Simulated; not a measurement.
## V_Mg (0) in a 60-atom cell of Li6MgBr8 (Fm-3m)

Aim: the structure, spin and electronic states of V_Mg in Li6MgBr8 (Fm-3m) with charge 0. The model is a cell of 60 host atoms with 1 Mg taken out.

Calculated with an electronic-structure code; plane-wave PAW DFT, PBEsol; relaxation and single points of a defect supercell.

**1. The starting structure**

The cell holds 59 atoms: 24 Li, 3 Mg and 32 Br. Cell: a = 10.847 Å, b = 10.847 Å, c = 10.847 Å, α = 90.0°, β = 90.0°, γ = 90.0°. It derives from Li6MgBr8 (space group Fm-3m). Nearest the centre at fractional (0.500, 0.000, 0.500): Br54 at 2.66 Å, Br46 at 2.66 Å, Br40 at 2.66 Å, Br38 at 2.66 Å, Br50 at 2.66 Å, Br59 at 2.66 Å, Li3 at 3.84 Å, Li7 at 3.84 Å.

The host's dielectric constants go in as inputs: 3.52 for the electrons alone, 11.03 with the ions, from a response run on this crystal (DFPT, PBEsol) at that run's own cell.

The cell's shortest repeat is 10.8 Å.

Spin is on, and the cell's moment is fixed at 2 μB.

**2. Geometry, PBEsol**

Random displacements of about 0.05 Å break the site symmetry at the start, so that the relaxation can reach a distorted minimum if there is one. Forces are taken at one point at (¼, ¼, ¼). The moment is locked at 2 μB to get this spin state; other moments, where tried, are runs of their own.

File q0_M2.relax/input.yaml:

```yaml
crystal:
  lattice:
    - [10.84714592, 0.0, 0.0]
    - [0.0, 10.84714592, 0.0]
    - [0.0, 0.0, 10.84714592]
  atoms:
    - { symbol: Li, position: [0.25, 0.0, 0.25] }
    - { symbol: Li, position: [0.25, 0.5, 0.75] }
    - { symbol: Li, position: [0.75, 0.0, 0.75] }
    - { symbol: Li, position: [0.75, 0.5, 0.25] }
    - { symbol: Li, position: [0.0, 0.25, 0.25] }
    - { symbol: Li, position: [0.0, 0.75, 0.75] }
    - { symbol: Li, position: [0.5, 0.25, 0.75] }
    - { symbol: Li, position: [0.5, 0.75, 0.25] }
    - { symbol: Li, position: [0.0, 0.25, 0.75] }
    - { symbol: Li, position: [0.0, 0.75, 0.25] }
    - { symbol: Li, position: [0.5, 0.25, 0.25] }
    - { symbol: Li, position: [0.5, 0.75, 0.75] }
    - { symbol: Li, position: [0.25, 0.0, 0.75] }
    - { symbol: Li, position: [0.25, 0.5, 0.25] }
    - { symbol: Li, position: [0.75, 0.0, 0.25] }
    - { symbol: Li, position: [0.75, 0.5, 0.75] }
    - { symbol: Li, position: [0.25, 0.25, 0.0] }
    - { symbol: Li, position: [0.25, 0.75, 0.5] }
    - { symbol: Li, position: [0.75, 0.25, 0.5] }
    - { symbol: Li, position: [0.75, 0.75, 0.0] }
    - { symbol: Li, position: [0.25, 0.25, 0.5] }
    - { symbol: Li, position: [0.25, 0.75, 0.0] }
    - { symbol: Li, position: [0.75, 0.25, 0.0] }
    - { symbol: Li, position: [0.75, 0.75, 0.5] }
    - { symbol: Mg, position: [0.0, 0.0, 0.0] }
    - { symbol: Mg, position: [0.0, 0.5, 0.5] }
    - { symbol: Mg, position: [0.5, 0.0, 0.5] }
    - { symbol: Mg, position: [0.5, 0.5, 0.0] }
    - { symbol: Br, position: [0.25, 0.25, 0.25] }
    - { symbol: Br, position: [0.25, 0.75, 0.75] }
    - { symbol: Br, position: [0.75, 0.25, 0.75] }
    - { symbol: Br, position: [0.75, 0.75, 0.25] }
    - { symbol: Br, position: [0.25, 0.25, 0.75] }
    - { symbol: Br, position: [0.25, 0.75, 0.25] }
    - { symbol: Br, position: [0.75, 0.25, 0.25] }
    - { symbol: Br, position: [0.75, 0.75, 0.75] }
    - { symbol: Br, position: [0.0, 0.24494824, 0.0] }
    - { symbol: Br, position: [0.0, 0.74494824, 0.5] }
    - { symbol: Br, position: [0.5, 0.24494824, 0.5] }
    - { symbol: Br, position: [0.5, 0.74494824, 0.0] }
    - { symbol: Br, position: [0.25505176, 0.0, 0.5] }
    - { symbol: Br, position: [0.25505176, 0.5, 0.0] }
    - { symbol: Br, position: [0.75505176, 0.0, 0.0] }
    - { symbol: Br, position: [0.75505176, 0.5, 0.5] }
    - { symbol: Br, position: [0.24494824, 0.0, 0.0] }
    - { symbol: Br, position: [0.24494824, 0.5, 0.5] }
    - { symbol: Br, position: [0.74494824, 0.0, 0.5] }
    - { symbol: Br, position: [0.74494824, 0.5, 0.0] }
    - { symbol: Br, position: [0.0, 0.0, 0.75505176] }
    - { symbol: Br, position: [0.0, 0.5, 0.25505176] }
    - { symbol: Br, position: [0.5, 0.0, 0.25505176] }
    - { symbol: Br, position: [0.5, 0.5, 0.75505176] }
    - { symbol: Br, position: [0.0, 0.0, 0.24494824] }
    - { symbol: Br, position: [0.0, 0.5, 0.74494824] }
    - { symbol: Br, position: [0.5, 0.0, 0.74494824] }
    - { symbol: Br, position: [0.5, 0.5, 0.24494824] }
    - { symbol: Br, position: [0.0, 0.25505176, 0.5] }
    - { symbol: Br, position: [0.0, 0.75505176, 0.0] }
    - { symbol: Br, position: [0.5, 0.25505176, 0.0] }
    - { symbol: Br, position: [0.5, 0.75505176, 0.5] }
  supercell: [1, 1, 1]
  defects: [{ vacancy: 26 }]
basis:
  ecutwfc: 420
  xc_grid: 2
hamiltonian:
  xc: pbesol
kpoints:
  mp_grid: { grid: [1, 1, 1], shift: [0.25, 0.25, 0.25] }
magnetization:
  spin_polarized: true
  initial_magnetization: 2
  spin_locking: { lock_magnetization: hard }
scf:
  occupations: { method: fixed }
  max_iter: 60
output:
  forces: true
  charged_corrections: { epsilon: 3.52, static_epsilon: 11.03 }
relax:
  f_tol: 0.02
  max_steps: 80
  random_displacement: { amplitude: 0.05, seed: 5204 }
checkpoint:
  write: "../q0_M2.relax.run"
  compress: false
  write_wavefunctions: true
  write_every: 100000
```

The run is started by

```
$ dft run input.yaml --threads 4 --pin off --max-ram 7536MiB --backend cpu --events-out ev --progress --plain --runs-dir out
```

Numbers of over 12 decimals in the logs are rounded to 6 here.

Log:

```text
[... repeated set-up lines and file paths are left out, and long positions are rounded to six places ...]
Engine: dft, x86_64-unknown-linux-gnu
Pseudopotentials: kind: paw
Pseudopotential: Li, paw, valence charge 3, recommended cutoff 420 eV (normal), Li.paw
Pseudopotential: Mg, paw, valence charge 10, recommended cutoff 420 eV (normal), Mg.paw
Pseudopotential: Br, paw, valence charge 7, recommended cutoff 420 eV (normal), Br.paw
Functional definition: PBEsol
  exchange = pbesol_x
  correlation = pbesol_c
Crystal: 59 atoms, lattice volume = 1276.281 Å³
Basis set: ecut = 420 eV, 24885 PW (Γ), exchange–correlation on 150×150×150 points (8 copies of the dense FFT grid, shifted against one another)
Bands: 223, of which v1, the nominal top of the filled ones, is band 163 counted from 1 (162 counted from 0)
Symmetry: 1 space group operations
k-points: 1
Non-local potential: Li, projectors of the file, l = 0: 3, l = 1: 2, l = 2: 1
Non-local potential: Mg, projectors of the file, l = 0: 3, l = 1: 2, l = 2: 1
Non-local potential: Br, projectors of the file, l = 0: 2, l = 1: 2, l = 2: 2
PAW form: soft (Blöchl's): semilocal exchange-correlation on the pseudo side does not see the compensation charge
PAW frozen core: Mg, regenerated for the run's functional, and the local potential with it (the file was generated under x = pbe(κ = 0.804, μ = 0.219515), c = pbe(β = 0.066725))
PAW frozen core: Br, regenerated for the run's functional, and the local potential with it (the file was generated under x = pbe(κ = 0.804, μ = 0.219515), c = pbe(β = 0.066725))
PAW one-centre angular grid: Li, 110 points (default); XC on 64 Gauss nodes
PAW one-centre angular grid: Mg, 110 points (default); XC on 64 Gauss nodes
PAW one-centre angular grid: Br, 110 points (default); XC on 64 Gauss nodes
Initial density: superposition of atomic densities (chi_scale 0.1, normalization cell, long waves kept (reshape's long-wave potential 0.37 eV rms))
Starting moments: Σ|m| = 2 μB on 59 of 59 sites
Initial wavefunctions: pseudopotential atomic-orbital guess
Functional: x = pbesol(κ = 0.804, μ = 0.123457), c = pbesol(β = 0.046)
SCF iter   1: F=—  HF=-98268.594261 eV  |F-HF|=—  |Δ(HF+E_count)|=         —  Δρ=1.94e-2 (↑1.46e-2 ↓1.94e-2)  dr2=2.29e1  dr2_m=2.38e-1  M=2.000 μB ∫|m|=2.042 μB  β_m=0.30  ethr=3.10e-3  ⟨swp⟩=6.0  Hψ=1340  notcnv=0  defer=110
preconditioner: auto → Resta (q_TF=auto, 2.173 Å⁻¹)  ε∞=3.0  [insulator: Δε(μ)=0.124 eV  Ē_g=11.609 eV  n_scr=250 (ndim 8)  ℏωp=16.6 eV  f_vac=0.002  ε∞_Penn≈3.0]
spin=Collinear: Resta preconditioning applied to the charge; magnetization (m = ρ↑ − ρ↓) channel mixes plain (no charge-response kernel on spin).
SCF iter   2: F=—  HF=-98264.043729 eV  |F-HF|=—  |Δ(HF+E_count)|=    4.55e0  Δρ=1.33e-2 (↑9.63e-3 ↓1.33e-2)  dr2=9.71e0  dr2_m=1.34e-1  M=2.000 μB ∫|m|=2.206 μB  β_m=0.56  ethr=3.10e-3  ⟨swp⟩=2.5  Hψ=638  notcnv=0  defer=116
SCF iter   3: F=—  HF=-98262.054688 eV  |F-HF|=—  |Δ(HF+E_count)|=    1.99e0  Δρ=1.09e-2 (↑2.48e-3 ↓1.09e-2)  dr2=5.15e0  dr2_m=2.97e-1  M=2.000 μB ∫|m|=2.155 μB  β_m=0.46  ethr=2.98e-3  ⟨swp⟩=3.0  Hψ=689  notcnv=0  defer=115
SCF iter   4: F=—  HF=-98261.358100 eV  |F-HF|=—  |Δ(HF+E_count)|=   6.97e-1  Δρ=5.27e-3 (↑1.85e-3 ↓5.27e-3)  dr2=1.18e0  dr2_m=6.68e-2  M=2.000 μB ∫|m|=2.104 μB  β_m=0.73  ethr=1.58e-3  ⟨swp⟩=2.0  Hψ=465  notcnv=0  defer=116
SCF iter   5: F=—  HF=-98261.532241 eV  |F-HF|=—  |Δ(HF+E_count)|=   1.74e-1  Δρ=8.69e-3 (↑1.05e-3 ↓8.69e-3)  dr2=3.02e0  dr2_m=2.02e-1  M=2.000 μB ∫|m|=2.119 μB  β_m=0.55  ethr=3.63e-4  ⟨swp⟩=3.5  Hψ=567  notcnv=0  defer=116  recentre
SCF iter   6: F=—  HF=-98261.313758 eV  |F-HF|=—  |Δ(HF+E_count)|=   2.18e-1  Δρ=6.05e-3 (↑6.70e-4 ↓6.05e-3)  dr2=1.50e0  dr2_m=1.03e-1  M=2.000 μB ∫|m|=2.106 μB  β_m=0.37  ethr=3.63e-4  ⟨swp⟩=2.5  Hψ=599  notcnv=0  defer=116
SCF iter   7: F=—  HF=-98261.287874 eV  |F-HF|=—  |Δ(HF+E_count)|=   2.59e-2  Δρ=5.28e-3 (↑3.87e-4 ↓5.28e-3)  dr2=1.04e0  dr2_m=7.89e-2  M=2.000 μB ∫|m|=2.107 μB  β_m=0.44  ethr=3.63e-4  ⟨swp⟩=1.0  Hψ=399  notcnv=0  defer=115
SCF iter   8: F=—  HF=-98261.259207 eV  |F-HF|=—  |Δ(HF+E_count)|=   2.87e-2  Δρ=4.04e-3 (↑3.26e-4 ↓4.04e-3)  dr2=6.18e-1  dr2_m=4.58e-2  M=2.000 μB ∫|m|=2.109 μB  β_m=0.41  ethr=3.20e-4  ⟨swp⟩=1.0  Hψ=335  notcnv=0  defer=113
SCF iter   9: F=—  HF=-98261.237298 eV  |F-HF|=—  |Δ(HF+E_count)|=   2.19e-2  Δρ=2.51e-3 (↑2.35e-4 ↓2.51e-3)  dr2=2.38e-1  dr2_m=1.82e-2  M=2.000 μB ∫|m|=2.112 μB  β_m=0.45  ethr=1.90e-4  ⟨swp⟩=1.0  Hψ=335  notcnv=0  defer=114
SCF iter  10: F=—  HF=-98261.230317 eV  |F-HF|=—  |Δ(HF+E_count)|=   6.98e-3  Δρ=1.24e-3 (↑1.52e-4 ↓1.24e-3)  dr2=5.07e-2  dr2_m=4.44e-3  M=2.000 μB ∫|m|=2.115 μB  β_m=0.64  ethr=7.29e-5  ⟨swp⟩=1.0  Hψ=335  notcnv=0  defer=112
SCF iter  11: F=—  HF=-98261.230291 eV  |F-HF|=—  |Δ(HF+E_count)|=   2.62e-5  Δρ=7.99e-4 (↑1.13e-4 ↓7.99e-4)  dr2=2.49e-2  dr2_m=1.88e-3  M=2.000 μB ∫|m|=2.117 μB  β_m=0.57  ethr=1.55e-5  ⟨swp⟩=2.0  Hψ=536  notcnv=0  defer=116
SCF iter  12: F=—  HF=-98261.230238 eV  |F-HF|=—  |Δ(HF+E_count)|=   5.30e-5  Δρ=7.81e-4 (↑7.17e-5 ↓7.81e-4)  dr2=2.40e-2  dr2_m=1.79e-3  M=2.000 μB ∫|m|=2.117 μB  β_m=0.58  ethr=7.63e-6  ⟨swp⟩=1.0  Hψ=335  notcnv=0  defer=116
SCF iter  13: F=—  HF=-98261.229757 eV  |F-HF|=—  |Δ(HF+E_count)|=   4.81e-4  Δρ=2.18e-4 (↑3.07e-5 ↓2.18e-4)  dr2=1.76e-3  dr2_m=1.37e-4  M=2.000 μB ∫|m|=2.118 μB  β_m=0.58  ethr=7.35e-6  ⟨swp⟩=1.0  Hψ=335  notcnv=0  defer=115
SCF iter  14: F=—  HF=-98261.228335 eV  |F-HF|=—  |Δ(HF+E_count)|=   1.42e-3  Δρ=1.98e-4 (↑1.48e-5 ↓1.98e-4)  dr2=1.47e-3  dr2_m=1.15e-4  M=2.000 μB ∫|m|=2.117 μB  β_m=0.52  ethr=5.38e-7  ⟨swp⟩=2.0  Hψ=456  notcnv=0  defer=112
SCF iter  15: F=—  HF=-98261.228332 eV  |F-HF|=—  |Δ(HF+E_count)|=   2.21e-6  Δρ=6.65e-5 (↑8.66e-6 ↓6.65e-5)  dr2=1.65e-4  dr2_m=1.24e-5  M=2.000 μB ∫|m|=2.117 μB  β_m=0.50  ethr=4.52e-7  ⟨swp⟩=1.0  Hψ=335  notcnv=0  defer=112
SCF iter  16: F=—  HF=-98261.228327 eV  |F-HF|=—  |Δ(HF+E_count)|=   5.74e-6  Δρ=3.36e-5 (↑3.98e-6 ↓3.36e-5)  dr2=4.65e-5  dr2_m=3.33e-6  M=2.000 μB ∫|m|=2.117 μB  β_m=0.45  ethr=5.06e-8  ⟨swp⟩=2.0  Hψ=437  notcnv=0  defer=112
SCF iter  17: F=—  HF=-98261.228337 eV  |F-HF|=—  |Δ(HF+E_count)|=   1.01e-5  Δρ=1.33e-4 (↑3.47e-6 ↓1.33e-4)  dr2=7.08e-4  dr2_m=5.10e-5  M=2.000 μB ∫|m|=2.117 μB  β_m=0.26  ethr=1.43e-8  ⟨swp⟩=2.0  Hψ=434  notcnv=0  defer=112  recentre
SCF iter  18: F=—  HF=-98261.228327 eV  |F-HF|=—  |Δ(HF+E_count)|=   9.65e-6  Δρ=1.18e-5 (↑2.61e-6 ↓1.18e-5)  dr2=5.27e-6  dr2_m=3.79e-7  M=2.000 μB ∫|m|=2.117 μB  β_m=0.23  ethr=3.07e-9  ⟨swp⟩=2.0  Hψ=996  notcnv=0
[...]
SCF iter   3: F=—  HF=-98261.465296 eV  |F-HF|=—  |Δ(HF+E_count)|=   5.70e-3  Δρ=6.06e-4 (↑2.61e-4 ↓6.06e-4)  dr2=1.38e-2  dr2_m=7.58e-4  M=2.000 μB ∫|m|=2.120 μB  β_m=0.06  ethr=7.15e-6  ⟨swp⟩=2.0  Hψ=342  notcnv=0  defer=115
SCF iter   4: F=—  HF=-98261.465005 eV  |F-HF|=—  |Δ(HF+E_count)|=   2.91e-4  Δρ=3.57e-4 (↑2.31e-4 ↓3.57e-4)  dr2=3.94e-3  dr2_m=1.25e-4  M=2.000 μB ∫|m|=2.120 μB  β_m=0.03  ethr=4.23e-6  ⟨swp⟩=1.0  Hψ=336  notcnv=0  defer=110
SCF iter   5: F=—  HF=-98261.464870 eV  |F-HF|=—  |Δ(HF+E_count)|=   1.35e-4  Δρ=2.72e-4 (↑1.87e-4 ↓2.72e-4)  dr2=2.11e-3  dr2_m=5.31e-5  M=2.000 μB ∫|m|=2.119 μB  β_m=0.10  ethr=1.21e-6  ⟨swp⟩=1.0  Hψ=336  notcnv=0  defer=110
SCF iter   6: F=—  HF=-98261.464779 eV  |F-HF|=—  |Δ(HF+E_count)|=   9.10e-5  Δρ=8.67e-5 (↑5.57e-5 ↓8.67e-5)  dr2=2.34e-4  dr2_m=8.42e-6  M=2.000 μB ∫|m|=2.119 μB  β_m=0.21  ethr=6.49e-7  ⟨swp⟩=2.0  Hψ=618  notcnv=0  defer=115
SCF iter   7: F=—  HF=-98261.464730 eV  |F-HF|=—  |Δ(HF+E_count)|=   4.90e-5  Δρ=7.34e-5 (↑2.03e-5 ↓7.34e-5)  dr2=2.31e-4  dr2_m=1.42e-5  M=2.000 μB ∫|m|=2.119 μB  β_m=0.23  ethr=7.17e-8  ⟨swp⟩=2.0  Hψ=545  notcnv=0  defer=110
SCF iter   8: F=—  HF=-98261.464739 eV  |F-HF|=—  |Δ(HF+E_count)|=   8.55e-6  Δρ=3.25e-5 (↑1.39e-5 ↓3.25e-5)  dr2=4.51e-5  dr2_m=2.62e-6  M=2.000 μB ∫|m|=2.119 μB  β_m=0.23  ethr=7.08e-8  ⟨swp⟩=1.0  Hψ=336  notcnv=0  defer=110
SCF iter   9: F=—  HF=-98261.463337 eV  |F-HF|=—  |Δ(HF+E_count)|=   1.40e-3  Δρ=2.26e-5 (↑1.01e-5 ↓2.26e-5)  dr2=2.10e-5  dr2_m=1.29e-6  M=2.000 μB ∫|m|=2.119 μB  β_m=0.26  ethr=1.38e-8  ⟨swp⟩=1.0  Hψ=336  notcnv=0  defer=110
SCF iter  10: F=—  HF=-98261.463337 eV  |F-HF|=—  |Δ(HF+E_count)|=   1.34e-7  Δρ=6.92e-6 (↑4.83e-6 ↓6.92e-6)  dr2=1.83e-6  dr2_m=8.09e-8  M=2.000 μB ∫|m|=2.119 μB  β_m=0.50  ethr=6.44e-9  ⟨swp⟩=1.0  Hψ=336  notcnv=0  defer=110
SCF iter  11: F=—  HF=-98261.463337 eV  |F-HF|=—  |Δ(HF+E_count)|=   3.73e-7  Δρ=3.61e-6 (↑1.97e-6 ↓3.61e-6)  dr2=5.00e-7  dr2_m=2.69e-8  M=2.000 μB ∫|m|=2.119 μB  β_m=0.66  ethr=5.62e-10  ⟨swp⟩=2.5  Hψ=538  notcnv=0  defer=110
iter 12 did not close the SCF: its close was put off for a magnetic moment that had not settled (scf_convergence_deferred on its scf_iter line)
SCF iter  12: F=-98261.463338 eV  HF=-98261.463338 eV  |F-HF|=8.80e-9  |Δ(HF+E_count)|=   1.21e-7  Δρ=8.37e-7 (↑3.79e-7 ↓8.37e-7)  dr2=2.93e-8  dr2_m=1.36e-9  M=2.000 μB ∫|m|=2.119 μB  β_m=0.65  ethr=3.07e-11  ⟨swp⟩=3.0  Hψ=1257  notcnv=0
iter 13 did not close the SCF: its close was put off for a magnetic moment that had not settled (scf_convergence_deferred on its scf_iter line)
SCF iter  13: F=-98261.463337 eV  HF=-98261.463338 eV  |F-HF|=5.10e-8  |Δ(HF+E_count)|=   8.37e-9  Δρ=1.30e-6 (↑1.40e-7 ↓1.30e-6)  dr2=6.60e-8  dr2_m=4.76e-9  M=2.000 μB ∫|m|=2.119 μB  β_m=0.51  ethr=9.00e-12  ⟨swp⟩=2.0  Hψ=936  notcnv=0  recentre
iter 14 did not close the SCF: its close was put off for a magnetic moment that had not settled (scf_convergence_deferred on its scf_iter line)
SCF iter  14: F=-98261.463337 eV  HF=-98261.463338 eV  |F-HF|=5.11e-8  |Δ(HF+E_count)|=  5.38e-10  Δρ=1.31e-6 (↑1.51e-7 ↓1.31e-6)  dr2=6.66e-8  dr2_m=4.93e-9  M=2.000 μB ∫|m|=2.119 μB  β_m=0.39  ethr=9.00e-12  ⟨swp⟩=2.0  Hψ=795  notcnv=0
SCF iter  15: F=-98261.463338 eV  HF=-98261.463338 eV  |F-HF|=7.28e-11  |Δ(HF+E_count)|=  1.31e-10  Δρ=1.28e-7 (↑5.46e-8 ↓1.28e-7)  dr2=6.93e-10  dr2_m=4.03e-11  M=2.000 μB ∫|m|=2.119 μB  ethr=9.00e-12  ⟨swp⟩=1.0  Hψ=790  notcnv=0
SCF 4 converged in 15 iterations: F = -98261.463338 eV  dr2 = 6.93e-10
relax step   4: F+E_penalty+E_count = -98261.46333753 eV  Δ(F+E_penalty+E_count) = -2.592e-3 eV  max|allowed force component| = 8.537e-3 eV/Å  Δτ_max = 0.0227 Å  (15 SCF iters, accepted)
NSCF: frozen V_eff on 1 k-points
the band table was solved once a step of the walk had ended and its energy, with any forces and stress, was formed, with the checks that follow a solve (2505 applications of the Hamiltonian). They found nothing against the state; [...]
SCF converged after 15 iterations
Stability checked in part: among states of this total moment the steps that led to this state did not find it unstable. No probe was made; neither looks for a lower state of another moment (fixed_total_moment; see scf.lower_state_search)
Magnetization: 2.0000 μB (164.0000 up, 162.0000 down)
Absolute magnetization: 2.0926 μB (∫|ρ↑−ρ↓|, with the PAW one-centre terms)
Spin contamination: 0.0014 ħ² per cell (⟨S²⟩ above its minimum at these occupations)
Per-site moments (μB) at R_I (Å): [(-0.000786039, 1.093054), (-0.00011197, 1.116334), (-0.000780384, 1.092382), [... 56 left out ...]
Free energy (F): -98261.463338 eV
Harris-Foulkes:  -98261.463338 eV  (|F-HF|=7.28e-11)
Internal energy: -98261.463338 eV  (E = F + TS)
E sigma→0 (E₀):  -98261.463338 eV
Fermi energy:    2.311896 (↑ 2.172545, ↓ 2.311896) eV
--- Per-component energies (eV) ---
  E_band       = -3660.639380
  E_kinetic    = 5034.509413
  E_local      = -15343.403848  (includes V_loc(G=0)·N_el)
  E_nonlocal   = 1752.660584
  E_hartree    = 4710.156565
  E_xc         = -8726.890160
  E_vxc        = -3787.163971  (∫ρ·V_xc dr)
  E_paw        = -71806.288075  (= ΣΔE_a)
  E_vpaw       = -737.554751  (= ΣTr[D̂ρ^β])
  E_aug_tail   = 0.000341  (compensation charges beyond the density's cutoff)
  E_ewald      = -13885.337395
  E_core_change = 3.129237  (= ΣΔE_core)
  E_smearing   = -0.000000  (= −TS)
  E_closure    = 0.000000  (closes the sum)
  Σ components = -98261.463338   (vs F -98261.463338, Δ=0.00e0)
--- Forces (eV/Å), atoms counted from 1 ---
  atom   1  Li     0.00185419    -0.00070347     0.00072651
  atom   2  Li     0.00060212     0.00202663    -0.00345386
  atom   3  Li     0.00081439    -0.00459722     0.00099795
  [... 17 atoms left out ...]
  atom  21  Li    -0.00022496     0.00130174     0.00410398
  [... 2 atoms left out ...]
  atom  24  Li    -0.00082964    -0.00200823     0.00465763
  [... 13 atoms left out ...]
  atom  38  Br    -0.00216241    -0.00213105     0.00068108
  [... 1 atom left out ...]
  atom  40  Br     0.00081028     0.00013580    -0.00419861
  [... 5 atoms left out ...]
  atom  46  Br    -0.00196378    -0.00003329     0.00246333
  [... 3 atoms left out ...]
  atom  50  Br    -0.00427283    -0.00241417     0.00206666
  [... 3 atoms left out ...]
  atom  54  Br     0.00096172     0.00399784    -0.00181427
  [... 4 atoms left out ...]
  atom  59  Br    -0.00138165     0.00087305    -0.00527095
  max |Σ_I F_I| component: 1.43e-5 eV/Å
--- Band table (eV) ---
  k-point 0 ↑: bands = ["-71.5811", "-71.5807", "-71.5801", "-41.4738", [... 215 left out ...] "10.9257", "10.9269", "10.9521", "11.0341"]
  k-point 0 ↓: bands = ["-71.5811", "-71.5808", "-71.5801", "-41.4739", [... 215 left out ...] "10.9378", "10.9391", "10.9656", "11.0424"]
--- Relaxed structure (4 steps of the walk, 4 accepted, 0 SCFs on fresh bases) ---
  F+E_penalty+E_count = -98261.46333753 eV   max|allowed force component| = 8.537e-3 eV/Å
  atoms:
    - { symbol: Li, position: [0.255221, 0.001027, 0.255455] }
    - { symbol: Li, position: [0.250778, 0.500569, 0.750183] }
    - { symbol: Li, position: [0.745315, 0.000685, 0.745271] }
    [... 17 atoms left out ...]
    - { symbol: Li, position: [0.256701, 0.244389, 0.500299] }
    [... 2 atoms left out ...]
    - { symbol: Li, position: [0.744313, 0.757147, 0.500118] }
    [... 13 atoms left out ...]
    - { symbol: Br, position: [0.501278, 0.249132, 0.501373] }
    [... 1 atom left out ...]
    - { symbol: Br, position: [0.252209, -0.000153, 0.499722] }
    [... 5 atoms left out ...]
    - { symbol: Br, position: [0.748827, 0.001611, 0.501107] }
    [... 3 atoms left out ...]
    - { symbol: Br, position: [0.499575, -6.0580810301066235e-5, 0.252138] }
    [... 3 atoms left out ...]
    - { symbol: Br, position: [0.501204, 0.001346, 0.748871] }
    [... 4 atoms left out ...]
    - { symbol: Br, position: [0.499642, 0.752496, 0.499720] }
```

Elapsed: 67 s, on 4 threads of Intel Xeon 6975P-C (Granite Rapids), shared host; peak memory 3 GiB; 4.3 min of CPU time.

Step by step:

| step | energy less that of the first step (eV) | largest force component (eV/Å) |
| --- | --- | --- |
| 1 | 0.0000 | 0.2669 |
| 2 | -0.0348 | 0.2410 |
| 3 | -0.2324 | 0.0339 |
| 4 | -0.2350 | 0.0085 |

The atoms that moved most (Å, from the sites as typed, ahead of the random displacement, the mean shift of all atoms taken out):

| atom | dx | dy | dz | length |
| --- | --- | --- | --- | --- |
| Li11 | -0.006 | -0.068 | 0.070 | 0.098 |
| Li21 | 0.069 | -0.069 | -0.001 | 0.097 |
| Li12 | -0.002 | 0.068 | -0.069 | 0.096 |
| Li15 | -0.068 | -0.002 | 0.068 | 0.096 |
| Li24 | -0.066 | 0.069 | -0.003 | 0.096 |
| Li13 | 0.069 | 0.000 | -0.066 | 0.095 |
| Li7 | -0.003 | -0.058 | -0.053 | 0.079 |
| Li3 | -0.055 | -0.001 | -0.056 | 0.078 |

The largest force component ends at 0.0085 eV/Å, within the tolerance of 0.02 eV/Å. The energy fell by 0.24 eV, counted from the randomly displaced start.

Neighbours of the ideal centre at the end:

| atom | distance (Å) |
| --- | --- |
| Br59 | 2.685 |
| Br40 | 2.688 |
| Br50 | 2.689 |
| Br46 | 2.699 |
| Br54 | 2.700 |
| Br38 | 2.702 |
| Li12 | 3.736 |
| Li24 | 3.737 |
| Li15 | 3.739 |
| Li11 | 3.740 |
| Li13 | 3.740 |
| Li21 | 3.741 |
| Li18 | 3.749 |
| Li8 | 3.750 |
| Li1 | 3.753 |
| Li3 | 3.763 |

[end of part 1 of 2]

[Logs are printed without paths, hosts, clocks, repeated set-up lines and the standing remarks that a program may print on its own settings, such as how far it seeks lower states.]

[Hosts, paths, dates, database ids (printed as entryN), source tags and the programs' standing remarks are cut or masked in the printed files.]

[A defect's name tells the site on which it was built; relaxed atoms can leave that site.]

[For some hosts the program warned that the k-mesh of the response run may be too coarse for force constants and the static dielectric constant; such warnings are not shown here.]
